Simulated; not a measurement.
# MnTlF3: which magnetic order is lowest, part 2 of 2

Wanted: the moments of MnTlF3 and the energy of each order that was tried.

Plane-wave spin-polarised DFT; first run at LDA with U = 4 eV on Mn d; each input names its own settings.

So far, largest site moment (μB): step 2 (order 1, typed as ferro +) 4.22; step 3 (order 2, typed as antiferro q=(1/2,1/2,1/2) +−) 4.20.

## Step 4: Start 3: antiferro q=(0,1/2,1/2) +−

Level of this step: LDA with U = 4 eV on Mn d; plane-wave spin-polarised DFT, collinear, default PAW files, self-consistent single point.

The density is converged from the given moments; the state reached depends on that start.

To compare like with like, the orbital state of the lowest run so far is carried over.

This order needs a doubled cell of 10 atoms.

This run holds the same structure in another cell (a 8.472 → 4.236 Å, b 5.991 → 8.472 Å, α 60.0 → 45.0°, β 45.0 → 90.0°, γ 45.0 → 90.0°).

Input file input.yaml:

```yaml
crystal:
  lattice:
    - [2.9952884979, -2.9950937515, 0.0]
    - [5.9905769958, 5.990187503, 0.0]
    - [2.9934303453, 2.9950937515, 4.2336875318]
  atoms:
    - { symbol: Mn, position: [0.4977693, 0.004839915, 0.48808947], spin: 4.5 }
    - { symbol: Mn, position: [0.4977693, 0.504839915, 0.48808947], spin: -4.5 }
    - { symbol: Tl, position: [0.99551631, 0.002419755, 0.9906768] }
    - { symbol: Tl, position: [0.99551631, 0.502419755, 0.9906768] }
    - { symbol: F, position: [0.99807634, 0.005551595, 0.48642039] }
    - { symbol: F, position: [0.99807634, 0.505551595, 0.48642039] }
    - { symbol: F, position: [0.50078372, 0.75655493, 0.98767386] }
    - { symbol: F, position: [0.50078372, 0.25655493, 0.98767386] }
    - { symbol: F, position: [0.49752358, 0.255827975, 0.48642039] }
    - { symbol: F, position: [0.49752358, 0.755827975, 0.48642039] }
magnetization:
  spin_polarized: true
kpoints:
  mp_grid: { grid: [6, 3, 6] }
hamiltonian:
  xc: lda
  hubbard:
    occupation_matrices:
      a0_more:
        matrix:
          - [0.9935, 0.0, 0.0, 0.0, 0.0]
          - [0.0, 0.998, 0.0, 0.0, 0.0]
          - [0.0, 0.0, 0.998, 0.0, 0.0]
          - [0.0, 0.0, 0.0, 0.998, 0.0]
          - [0.0, 0.0, 0.0, 0.0, 0.9935]
      a0_less:
        matrix:
          - [0.0842, 0.0, 0.0, 0.0, 0.0]
          - [0.0, 0.0274, 0.0, 0.0, 0.0]
          - [0.0, 0.0, 0.0274, 0.0, 0.0]
          - [0.0, 0.0, 0.0, 0.0274, 0.0]
          - [0.0, 0.0, 0.0, 0.0, 0.084]
    sites:
      - { site: 0, l: d, u_eff: 4.0, starting_ns: [{ spin: up, occupation_matrix: a0_more }, { spin: down, occupation_matrix: a0_less }] }
      - { site: 1, l: d, u_eff: 4.0, starting_ns: [{ spin: up, occupation_matrix: a0_less }, { spin: down, occupation_matrix: a0_more }] }
    projectors: ortho-atomic
scf:
  occupations: { method: fermi_dirac, width: 0.05 }
  lower_state_search: "off"
checkpoint:
  write: ground.run
  compress: false
  write_wavefunctions: false
  write_every: 100000
```

Launch:

```
> dft run input.yaml --threads 4 --pin off --max-ram 8192MiB --backend cpu --events-out ev --progress --plain --runs-dir out
```

Numbers of over 12 decimals in the logs are rounded to 6 here.

Output:

```text
[...]
Crystal: 10 atoms, lattice volume = 151.925 Å³
Basis set: ecut = 420 eV, 2995 PW (Γ)
Bands: 65, of which v1, the nominal top of the filled ones, is band 49 counted from 1 (48 counted from 0)
Symmetry: 1 space group operations
[...]
k-points: 56 of 108 (time reversal used)
[...]
Starting moments: Σ|m| = 9 μB on 2 of 10 sites
[...]
Free energy (F): -34739.820897 eV
[...]
Internal energy: -34739.820897 eV  (E = F + TS)
E sigma→0 (E₀):  -34739.820897 eV
Fermi energy:    7.698360 eV
[...]
--- Specified on-site occupations, and those of the state reported ---
  electrons in the specified blocks: 10.4628 specified, 10.4569 found
[...]
Occupation matrices written to <dir>
[key lines of the parts left out:]
SCF converged after 12 iterations
Magnetization: 0.0000 μB (49.0000 up, 49.0000 down)
```

Elapsed: 16 s, on 4 threads of Arm Neoverse V2, shared host; peak memory 1 GiB.

Site moment by atom:

```tsv
atom	site moment (μB)
Mn1	4.21
Mn2	-4.21
Tl3	0.00
Tl4	0.00
F5	0.05
F6	-0.05
F7	0.00
F8	0.00
F9	0.00
F10	0.00
```

The run ends antiferromagnetic, with moments up to 4.21 μB, 3.84 meV an atom below the first run in free energy.

## Step 5: Run 4 (antiferro q=(0,0,1/2) +−)

The shells start from the occupation matrices of the lowest run so far, in the hope that the orders share one orbital state.

The cell is doubled to 10 atoms to hold this order.

This run holds the same structure in another cell (b 8.472 → 4.236 Å, c 5.988 → 8.467 Å, α 45.0 → 90.0°).

input.yaml, the sections that differ from step 4:

```yaml
crystal:
  lattice:
    - [2.9952884979, -2.9950937515, 0.0]
    - [2.9952884979, 2.9950937515, 0.0]
    - [-0.0037163052, 0.0, 8.4673750636]
  atoms:
    - { symbol: Mn, position: [0.4977693, 0.4977693, 0.244044735], spin: 4.5 }
    - { symbol: Mn, position: [0.4977693, 0.4977693, 0.744044735], spin: -4.5 }
    - { symbol: Tl, position: [0.99551631, 0.99551631, 0.4953384] }
    - { symbol: Tl, position: [0.99551631, 0.99551631, 0.9953384] }
    - { symbol: F, position: [0.99807634, 0.49752358, 0.243210195] }
    - { symbol: F, position: [0.99807634, 0.49752358, 0.743210195] }
    - { symbol: F, position: [0.50078372, 0.50078372, 0.49383693] }
    - { symbol: F, position: [0.50078372, 0.50078372, 0.99383693] }
    - { symbol: F, position: [0.49752358, 0.99807634, 0.243210195] }
    - { symbol: F, position: [0.49752358, 0.99807634, 0.743210195] }
kpoints:
  mp_grid: { grid: [6, 6, 3] }
# magnetization, hamiltonian, scf, checkpoint: as in step 4
```

Output:

```text
[...]
Crystal: 10 atoms, lattice volume = 151.925 Å³
Basis set: ecut = 420 eV, 2965 PW (Γ)
Bands: 65, of which v1, the nominal top of the filled ones, is band 49 counted from 1 (48 counted from 0)
Symmetry: 2 space group operations
[...]
k-points: 34 of 108 (time reversal used)
[...]
Starting moments: Σ|m| = 9 μB on 2 of 10 sites
[...]
Free energy (F): -34739.803212 eV
[...]
Internal energy: -34739.803212 eV  (E = F + TS)
E sigma→0 (E₀):  -34739.803212 eV
Fermi energy:    7.953918 eV
[...]
--- Specified on-site occupations, and those of the state reported ---
  electrons in the specified blocks: 10.4628 specified, 10.4486 found
[...]
Occupation matrices written to <dir>
[key lines of the parts left out:]
SCF converged after 12 iterations
Magnetization: 0.0000 μB (49.0000 up, 49.0000 down)
```

Run time: 10 s. Hardware: 4 threads; peak memory 0.8 GiB.

The run ends antiferromagnetic, with moments up to 4.21 μB, 2.07 meV an atom below the first run in free energy.

## Step 6: Order 5, typed as ferro +

An open shell under U can end in several orbital states, so this order is run again from the occupation matrices of the lowest run so far.

Input file input.yaml:

```yaml
crystal:
  lattice:
    - [2.9952884979, -2.9950937515, 0.0]
    - [2.9952884979, 2.9950937515, 0.0]
    - [-0.0018581526, 0.0, 4.2336875318]
  atoms:
    - { symbol: Mn, position: [0.4977693, 0.4977693, 0.48808947], spin: 4.5 }
    - { symbol: Tl, position: [0.99551631, 0.99551631, 0.9906768] }
    - { symbol: F, position: [0.99807634, 0.49752358, 0.48642039] }
    - { symbol: F, position: [0.50078372, 0.50078372, 0.98767386] }
    - { symbol: F, position: [0.49752358, 0.99807634, 0.48642039] }
magnetization:
  spin_polarized: true
kpoints:
  mp_grid: { grid: [6, 6, 6] }
hamiltonian:
  xc: lda
  hubbard:
    occupation_matrices:
      a0_more:
        matrix:
          - [0.9935, 0.0, 0.0, 0.0, 0.0]
          - [0.0, 0.998, 0.0, 0.0, 0.0]
          - [0.0, 0.0, 0.998, 0.0, 0.0]
          - [0.0, 0.0, 0.0, 0.998, 0.0]
          - [0.0, 0.0, 0.0, 0.0, 0.9935]
      a0_less:
        matrix:
          - [0.0842, 0.0, 0.0, 0.0, 0.0]
          - [0.0, 0.0274, 0.0, 0.0, 0.0]
          - [0.0, 0.0, 0.0274, 0.0, 0.0]
          - [0.0, 0.0, 0.0, 0.0274, 0.0]
          - [0.0, 0.0, 0.0, 0.0, 0.084]
    sites:
      - { site: 0, l: d, u_eff: 4.0, starting_ns: [{ spin: up, occupation_matrix: a0_more }, { spin: down, occupation_matrix: a0_less }] }
    projectors: ortho-atomic
scf:
  occupations: { method: fermi_dirac, width: 0.05 }
  lower_state_search: "off"
checkpoint:
  write: ground.run
  compress: false
  write_wavefunctions: false
  write_every: 100000
```

Output:

```text
[...]
Crystal: 5 atoms, lattice volume = 75.962 Å³
Basis set: ecut = 420 eV, 1503 PW (Γ)
Bands: 33, of which v1, the nominal top of the filled ones, is band 25 counted from 1 (24 counted from 0)
Symmetry: 2 space group operations
[...]
k-points: 68 of 216 (time reversal used)
[...]
Starting moments: Σ|m| = 4.5 μB on 1 of 5 sites
[...]
Free energy (F): -17369.891248 eV
[...]
Internal energy: -17369.891248 eV  (E = F + TS)
E sigma→0 (E₀):  -17369.891248 eV
Fermi energy:    7.969042 eV
[...]
--- Specified on-site occupations, and those of the state reported ---
  electrons in the specified blocks: 5.2314 specified, 5.2202 found
[...]
Occupation matrices written to <dir>
[key lines of the parts left out:]
SCF converged after 14 iterations
Magnetization: 5.0000 μB (27.0000 up, 22.0000 down)
```

It took 13 s on 4 threads; peak memory 0.55 GiB.

The run ends ferromagnetic, with moments up to 4.22 μB.

It ends on the same state as the earlier run of this order.

## Step 7: The states side by side

Lowest of the starts tried; no proof of the ground state. Ranking, by row:

```tsv
typed order	final state	order kept	energy over the lowest (meV an atom)	energy (meV a magnetic atom)	largest moment (μB)	net moment (μB a cell)	atoms
antiferro q=(1/2,1/2,1/2) +-	antiferromagnetic	yes	0	0	4.199	0	10
antiferro q=(0,1/2,1/2) +-	antiferromagnetic	yes	1.56	7.798	4.205	0	10
antiferro q=(0,0,1/2) +-	antiferromagnetic	yes	3.328	16.64	4.212	0	10
ferro +	ferromagnetic	yes	5.4	27	4.22	5	5
```

## Step 8: Do the couplings give these energies?

Couplings from a run on the lowest state (constrained moments), for some of the shells:

```tsv
pair	distance (Å)	mean J (meV)	range within the shell (meV)
Mn–Mn	4.23	-2.14	0.032
Mn–Mn	5.99	-0.0538	0
Mn–Mn	7.33	-0.00726	0
Mn–Mn	8.47	0.00325	0
Mn–Mn	9.47	-7.0e-4	0
```

With E = −Σ J e·e over ordered pairs, summed pair by pair out to 10.38 Å, the orders cost (meV a magnetic atom):

```tsv
typed order	self-consistent	from the couplings
antiferro q=(1/2,1/2,1/2) +-	0.0	0.0
antiferro q=(0,1/2,1/2) +-	7.8	7.9
antiferro q=(0,0,1/2) +-	16.6	16.4
ferro +	27.0	25.9
```

## Step 9: What came out

```
lowest state found                : antiferromagnetic (typed antiferro q=(1/2,1/2,1/2) +−)
largest site moment in that state : 4.20 μB
net moment a cell in that state   : 0 μB
next state                        : antiferromagnetic, 7.80 meV a magnetic atom higher
```

**Reading.** Of the runs that finished, the antiferromagnetic state from the start «antiferro q=(1/2,1/2,1/2) +−» lies lowest, with moments up to 4.20 μB, 7.8 meV a magnetic atom below the next, another antiferromagnetic state. The moments on Mn change by no more than 1 % between the orders, so they keep their size. The couplings rank the orders as the self-consistent runs do; the largest miss is 1.14 meV, on an order at 27.0 meV.

Caveats: Only the starts of this study were tried, which is no proof of the ground state: further patterns and wavevectors are not in the ranking. The cell is a computed entry of a database, at its computed volume; whether it is the phase that this substance takes at low temperature was not checked, so the results belong to this structure alone. The program's own search for lower states was off in the run that this rests on.

[Logs and program files are shortened in this print: banners, set-up blocks, solver, clock and traceback lines can be left out without a mark of their own.]

[Logs are printed without paths, hosts, clocks, repeated set-up lines and the standing remarks that a program may print on its own settings, such as how far it seeks lower states.]

[Hosts, paths, dates, database ids (printed as entryN), source tags and the programs' standing remarks are cut or masked in the printed files.]

[Where a cell is said to come from a database of computed structures, the database is the Materials Project.]
